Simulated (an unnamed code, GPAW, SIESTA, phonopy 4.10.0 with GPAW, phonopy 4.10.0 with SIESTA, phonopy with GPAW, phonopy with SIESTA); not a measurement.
# BAs (F-43m): modes at Γ in several programs

Wanted: relaxed cell and Γ modes of BAs (F-43m), from more than one program.

Method: DFT LDA, scalar-relativistic, plane waves, GPAW PAW setups (first level), in GPAW 26.7.0.

Most raw output is cut from this account.

### 1. The starting structure

Symmetry: F-43m, No. 216, cubic system. The conventional cell has a = 4.777 Å, b = 4.777 Å, c = 4.777 Å, α = 90.00°, β = 90.00°, γ = 90.00°. Nearest to B lie 4 As at 2.07 Å. As has 4 B at 2.07 Å nearest. Farther neighbours are not listed.

### 2. A probe with smearing

A cheap run with smearing and empty bands tells whether the crystal has a gap, which sets the smearing width and the k meshes later on.

This step: DFT LDA, scalar-relativistic, plane waves, PAW (unnamed code).

The input, input.yaml:

```yaml
crystal:
  lattice:
    - [0.0, 2.3885, 2.3885]
    - [2.3885, 0.0, 2.3885]
    - [2.3885, 2.3885, 0.0]
  atoms:
    - { symbol: B, position: [0.0, 0.0, 0.0] }
    - { symbol: As, position: [0.25, 0.25, 0.25] }
kpoints:
  mp_grid: { grid: [6, 6, 6] }
hamiltonian:
  xc: lda
scf:
  occupations: { method: gaussian, width: 0.1 }
output:
  forces: true
  stress: true
  eigenvalues: true
```

Command:

```console
$ dft run input.yaml --threads 4 --pin off --max-ram 9216MiB --backend cpu --events-out ev --progress --plain --runs-dir out
```

Wall time 1 s (4 threads of Intel Xeon 6975P-C (Granite Rapids), shared host); peak memory 0.33 GiB; 1.3 s of CPU time.

Worked out from the results:

* pressure: -3.896 GPa
* gap on the k-mesh: 1.228 eV
* volume per atom: 13.63 Å³

A gap of 1.2 eV opens on this mesh, so the crystal is taken as an insulator; the start stands at -3.9 GPa.

### 3. Relaxing the cell, GPAW LDA

A level has its own equilibrium cell, which is sought here; levels that aren't relaxed below take the first one's cell. Plane waves don't move with the atoms and converge with the cutoff; the PAW setups add fixed atomic parts.

This step: DFT LDA, scalar-relativistic, plane waves, GPAW PAW setups (GPAW 26.7.0).

The input, relax.py:

```python
import os
import numpy as np
from ase.io import read, write
from gpaw import GPAW, PW, FermiDirac
from ase.constraints import FixSymmetry
from ase.optimize import BFGS
from ase.filters import FrechetCellFilter

def calculator(label):
    return GPAW(mode=PW(850), xc='LDA', kpts={'size': (10, 10, 10), 'gamma': True}, occupations=FermiDirac(0.01),
                convergence={'forces': 1e-4, 'density': 1e-7}, maxiter=200, txt=label + '.txt')

atoms = read('POSCAR')
atoms.set_constraint(FixSymmetry(atoms, symprec=1e-3))
atoms.calc = calculator('relax')
opt = BFGS(FrechetCellFilter(atoms), trajectory='relax.traj')
if not opt.run(fmax=0.002, steps=80):
    raise RuntimeError('relaxation not converged')
print('cell', atoms.cell.cellpar().round(4), 'volume per atom', round(atoms.get_volume() / len(atoms), 4))
```

The input, POSCAR:

```
B  As
 1.0000000000000000
     0.0000000000000000    2.3885000000000001    2.3885000000000001
     2.3885000000000001    0.0000000000000000    2.3885000000000001
     2.3885000000000001    2.3885000000000001    0.0000000000000000
 B   As 
   1   1
Direct
  0.0000000000000000  0.0000000000000000 -0.0000000000000000
  0.2500000000000000  0.2500000000000000  0.2500000000000000
```

Command:

```console
$ mpirun -n 4 gpaw python relax.py
```

Relaxation path:

```
step  energy less that of the first step (eV)  volume (Å³)
   1                                   0.0000        27.25
   2                                  -0.0031        27.08
   3                                  -0.0068        26.58
   4                                  -0.0068        26.60
```

```
conventional cell, symmetrised  before  after  change
                         a (Å)   4.777  4.738  -0.8 %
                         b (Å)   4.777  4.738  -0.8 %
                         c (Å)   4.777  4.738  -0.8 %
              volume (Å³/atom)   13.63  13.30  -2.4 %
```

The relaxed structure:

```
B As
1.0
     0.00000    2.36921    2.36921
     2.36921    0.00000    2.36921
     2.36921    2.36921    0.00000
B As
1 1
Direct
  0.00000 0.00000 0.00000
  0.25000 0.25000 0.25000
```

Worked out from the results:

```yaml
volume_per_atom: 13.30 Å³
```

The cutoff is raised for this step, since the stress converges more slowly than the forces and a low one would shrink the cell.

### 4. Displaced cells, GPAW LDA (own cell)

At the zone centre all cells move alike, so single atoms of the unit cell are moved, by 0.02 Å along the few directions that symmetry leaves unlike.

The input, forces.py:

```python
import os
import numpy as np
from ase.io import read, write
from gpaw import GPAW, PW, FermiDirac
from glob import glob
from ase.parallel import parprint, world

def calculator(label):
    return GPAW(mode=PW(600), xc='LDA', kpts={'size': (10, 10, 10), 'gamma': True}, occupations=FermiDirac(0.01),
                convergence={'forces': 1e-4, 'density': 1e-7}, maxiter=200, txt=label + '.txt')

forces = []
for name in sorted(glob('POSCAR-*')):
    atoms = read(name, format='vasp')
    atoms.calc = calculator(name.replace('POSCAR', 'disp'))
    forces.append(atoms.get_forces())
    parprint(name, 'energy', round(atoms.get_potential_energy(), 6), 'eV  largest force', round(float(abs(forces[-1]).max()), 5), 'eV/A', flush=True)
if world.rank == 0:
    np.save('forces.npy', np.array(forces))
```

The input, POSCAR:

```
B  As
 1.0000000000000000
     0.0000000000000000    2.3692082999999999    2.3692082999999999
     2.3692082999999999    0.0000000000000000    2.3692082999999999
     2.3692082999999999    2.3692082999999999    0.0000000000000000
 B   As 
   1   1
Direct
  0.0000000000000000  0.0000000000000000 -0.0000000000000000
  0.2500000000000000  0.2500000000000000  0.2500000000000000
```

The input, displace.py:

```python
import phonopy
from phonopy.interface.calculator import read_crystal_structure, write_supercells_with_displacements

cell, info = read_crystal_structure('POSCAR', interface_mode='vasp')
ph = phonopy.Phonopy(cell, supercell_matrix=[1, 1, 1], primitive_matrix='P')
ph.generate_displacements(distance=0.02)
write_supercells_with_displacements('vasp', ph.supercell, ph.supercells_with_displacements)
ph.save('phonopy_disp.yaml')
print(len(ph.supercells_with_displacements), 'displaced supercells of', len(ph.supercell), 'atoms')
```

Command:

```console
$ python displace.py
$ mpirun -n 4 gpaw python forces.py
```

Worked out from the results:

```
net force left over, by displaced cell : 0, 0 eV/Å
```

The largest force component is 0.24 eV/Å. The forces are taken at 600 eV, well under the cutoff of the relaxation, so they carry a larger basis error.

### 5. Force constants by phonopy, GPAW LDA (own cell)

Forces over shifts give the constants, symmetry fills in the rest, and the drift of the forces is removed so that the acoustic modes vanish at Γ.

The input, phonons.py:

```python
import numpy as np
import phonopy

ph = phonopy.load('phonopy_disp.yaml', produce_fc=False, is_nac=False)
f = np.load('forces.npy')
ph.forces = f - f.mean(axis=1, keepdims=True)
ph.produce_force_constants()
ph.symmetrize_force_constants()
ph.run_qpoints([[0, 0, 0]])
print('THz', np.round(ph.qpoints.frequencies[0], 3))
ph.set_irreps([0, 0, 0], degeneracy_tolerance=0.05)
ph.show_irreps()
```

Command:

```console
$ python phonons.py
```

Numbers from this step:

* highest optical zone-centre mode (no LO-TO term): 704.3 cm⁻¹
* lowest optical zone-centre mode: 704.3 cm⁻¹

No LO-TO term; unit eigenvectors of the mass-weighted matrix. The modes at Γ (shares of kinetic energy by element, %):

```
mode  frequency (cm⁻¹)  symmetry  B %  As %
   1               0.0        T2   13    87
   2               0.0        T2   13    87
   3               0.0        T2   13    87
   4             704.3        T2   87    13
   5             704.3        T2   87    13
   6             704.3        T2   87    13
```

Displacements in mode 6 (704.3 cm⁻¹), the largest set to 1:
```
B1   0.00  1.00  0.00
As2  0.00 -0.14  0.00
```

The lowest optical mode at Γ lies at 704 cm⁻¹.

### 6. The level's own cell, SIESTA LDA DZP

A level has its own equilibrium cell, which is sought here; levels that aren't relaxed below take the first one's cell. Strictly confined atomic orbitals (DZP) keep the basis small; forces then carry an error of the basis and a ripple from the real-space grid.

This step: DFT LDA, numerical atomic orbitals (DZP), PseudoDojo norm-conserving pseudopotentials converted to PSML (SIESTA 5.4.2).

The input, relax.py:

```python
import os
import numpy as np
from ase.io import read, write
from ase.units import Rydberg
from ase.calculators.siesta import Siesta
from ase.calculators.siesta.parameters import Species
from ase.constraints import FixSymmetry
from ase.optimize import BFGS
from ase.filters import FrechetCellFilter

def calculator(label):
    return Siesta(label='siesta', directory=label, command='mpirun -n 4 siesta < PREFIX.fdf > PREFIX.out', xc='PW92', basis_set='DZP',
                  energy_shift=0.005 * Rydberg, mesh_cutoff=800 * Rydberg, spin='non-polarized', pseudo_path=os.path.abspath('pseudo'), symlink_pseudos=True,
                  species=[Species(symbol=e, basis_set='DZP', pseudopotential=e + '.psml') for e in ['B', 'As']],
                  fdf_arguments={'kgrid.MonkhorstPack': ['10 0 0 0.0', '0 10 0 0.0', '0 0 10 0.0'], 'SCF.DM.Tolerance': 1e-6, 'MaxSCFIterations': 200, 'SCF.MustConverge': True,
                                 'ElectronicTemperature': '0.01 eV', 'SCF.Mixer.Weight': 0.2, 'SCF.Mixer.History': 8, 'Diag.ParallelOverK': True,
                                 'Grid.CellSampling': ['0.5 0.5 0.0', '0.5 0.0 0.5', '0.0 0.5 0.5']})

atoms = read('POSCAR')
atoms.set_constraint(FixSymmetry(atoms, symprec=1e-3))
atoms.calc = calculator('relax')
opt = BFGS(FrechetCellFilter(atoms), trajectory='relax.traj')
if not opt.run(fmax=0.002, steps=80):
    raise RuntimeError('relaxation not converged')
print('cell', atoms.cell.cellpar().round(4), 'volume per atom', round(atoms.get_volume() / len(atoms), 4))
```

POSCAR is that of step 4.

Command:

```console
$ python relax.py
```

Relaxation path:

```
step  energy less that of the first step (eV)  largest force (eV/Å)  volume (Å³)
   1                                   0.0000                0.0003        26.60
   2                                  -0.0029                0.0001        26.76
   3                                  -0.0063                0.0003        27.21
   4                                  -0.0063                0.0003        27.20
```

```
conventional cell, symmetrised  before  after  change
                         a (Å)   4.738  4.774  +0.8 %
                         b (Å)   4.738  4.774  +0.8 %
                         c (Å)   4.738  4.774  +0.8 %
              volume (Å³/atom)   13.30  13.60  +2.3 %
```

Final coordinates:

```xyz
2
Lattice="0.0000 2.3870 2.3870 2.3870 0.0000 2.3870 2.3870 2.3870 0.0000" Properties=species:S:1:pos:R:3 pbc="T T T"
B     0.0000    0.0000    0.0000
As    1.1935    1.1935    1.1935
```

Numbers from this step:

```yaml
volume_per_atom: 13.60 Å³
```

Its volume is 2.3 % above that of the first level.

### 7. Forces on displaced atoms, SIESTA LDA DZP (own cell)

The input, forces.py:

```python
import os
import numpy as np
from ase.io import read, write
from ase.units import Rydberg
from ase.calculators.siesta import Siesta
from ase.calculators.siesta.parameters import Species
from glob import glob

def calculator(label):
    return Siesta(label='siesta', directory=label, command='mpirun -n 4 siesta < PREFIX.fdf > PREFIX.out', xc='PW92', basis_set='DZP',
                  energy_shift=0.005 * Rydberg, mesh_cutoff=800 * Rydberg, spin='non-polarized', pseudo_path=os.path.abspath('pseudo'), symlink_pseudos=True,
                  species=[Species(symbol=e, basis_set='DZP', pseudopotential=e + '.psml') for e in ['B', 'As']],
                  fdf_arguments={'kgrid.MonkhorstPack': ['10 0 0 0.0', '0 10 0 0.0', '0 0 10 0.0'], 'SCF.DM.Tolerance': 1e-6, 'MaxSCFIterations': 200, 'SCF.MustConverge': True,
                                 'ElectronicTemperature': '0.01 eV', 'SCF.Mixer.Weight': 0.2, 'SCF.Mixer.History': 8, 'Diag.ParallelOverK': True,
                                 'Grid.CellSampling': ['0.5 0.5 0.0', '0.5 0.0 0.5', '0.0 0.5 0.5']})

forces = []
for name in sorted(glob('POSCAR-*')):
    atoms = read(name, format='vasp')
    atoms.calc = calculator(name.replace('POSCAR', 'disp'))
    forces.append(atoms.get_forces())
    print(name, 'energy', round(atoms.get_potential_energy(), 6), 'eV  largest force', round(float(abs(forces[-1]).max()), 5), 'eV/A', flush=True)
np.save('forces.npy', np.array(forces))
```

The input, POSCAR:

```
B  As
 1.0000000000000000
     0.0000000000000000    2.3870106000000000    2.3870106000000004
     2.3870106000000000    0.0000000000000000    2.3870106000000004
     2.3870106000000000    2.3870106000000000    0.0000000000000000
 B   As 
   1   1
Direct
  0.0000000000000000 -0.0000000000000000  0.0000000000000000
  0.2500000000000000  0.2500000000000000  0.2500000000000000
```

displace.py is that of step 4.

Command:

```console
$ python displace.py
$ python forces.py
```

Numbers from this step:

```yaml
net_force_left_over_by_displaced_cell: 1.60e-4, 2.60e-4 eV/Å
```

The largest force component is 0.24 eV/Å.

### 8. From forces to phonons, SIESTA LDA DZP (own cell)

phonons.py is that of step 5.

Command:

```console
$ python phonons.py
```

Numbers from this step:

| Item | Value |
| --- | --- |
| highest optical zone-centre mode (no LO-TO term) | 700.2 cm⁻¹ |
| lowest optical zone-centre mode | 700.2 cm⁻¹ |

No LO-TO term; unit eigenvectors of the mass-weighted matrix. Modes at Γ, with each element's share of the kinetic energy:

```
mode  frequency (cm⁻¹)  symmetry  B %  As %
   1               0.0        T2   13    87
   2               0.0        T2   13    87
   3               0.0        T2   13    87
   4             700.2        T2   87    13
   5             700.2        T2   87    13
   6             700.2        T2   87    13
```

The highest optical mode goes from 704 cm⁻¹ in the first level to 700 cm⁻¹, in a cell 2.3 % larger, which alone would push it that way.

### 9. The two compared: GPAW LDA 600 (own cell) and SIESTA LDA DZP (own cell)

Both runs label their modes, so like is set beside like.

Worked out from the results:

```
root-mean-square difference : 4.1 cm⁻¹
largest difference          : 4.1 cm⁻¹
```

Optical modes, paired by symmetry label. Frequencies side by side, by row:

```
q (reciprocal lattice)  mode  GPAW LDA 600 (own cell) (cm⁻¹)  SIESTA LDA DZP (own cell) (cm⁻¹)
                 0 0 0     4                           704.3                             700.2
                 0 0 0     5                           704.3                             700.2
                 0 0 0     6                           704.3                             700.2
```

The largest difference on the solved modes is 4.1 cm⁻¹, 0.58 % of the first level's highest frequency, on a mode that goes from 704 to 700 cm⁻¹.

### 10. All levels side by side

Results are set side by side.

Optical modes at the zone centre, no LO-TO term. Levels:

```
                    level  volume (Å³/atom)  highest (cm⁻¹)  median (cm⁻¹)  lowest optical (cm⁻¹)  imaginary modes
  GPAW LDA 600 (own cell)              13.3           704.3          704.3                  704.3                0
SIESTA LDA DZP (own cell)              13.6           700.2          700.2                  700.2                0
```

The highest mode spans 700.2 to 704.3 cm⁻¹ over the rows.

### 11. What came out

```yaml
space_group_after_relaxation: F-43m
highest_and_lowest_optical_mode_gpaw_lda_600_own_cell: 704 and 704 cm⁻¹
highest_and_lowest_optical_mode_siesta_lda_dzp_own_cell: 700 and 700 cm⁻¹
highest_optical_zone_centre_mode_no_lo_to_term_first_level: 704.3 cm⁻¹
```

With GPAW LDA the optical modes of BAs at the zone centre lie at 704 cm⁻¹, so it is stable at Γ. Without the LO-TO term the highest polar mode is the transverse one. Each in its own relaxed cell, SIESTA LDA DZP misses GPAW LDA 600 by 0.58 % of its highest frequency (root mean square). No row of the table has an imaginary mode at the zone centre; other wavevectors were not solved. No LO-TO term was added to the displaced-cell results, so polar modes near Γ lack their splitting. These are harmonic frequencies at zero temperature: anharmonic shifts and linewidths and thermal expansion are left out.

[Host names and launcher messages were left out of these logs when they were recorded.]

[Logs are printed without paths, hosts, clocks, repeated set-up lines and the standing remarks that a program may print on its own settings, such as how far it seeks lower states.]

[Hosts, paths, dates, database ids (printed as entryN), source tags and the programs' standing remarks are cut or masked in the printed files.]
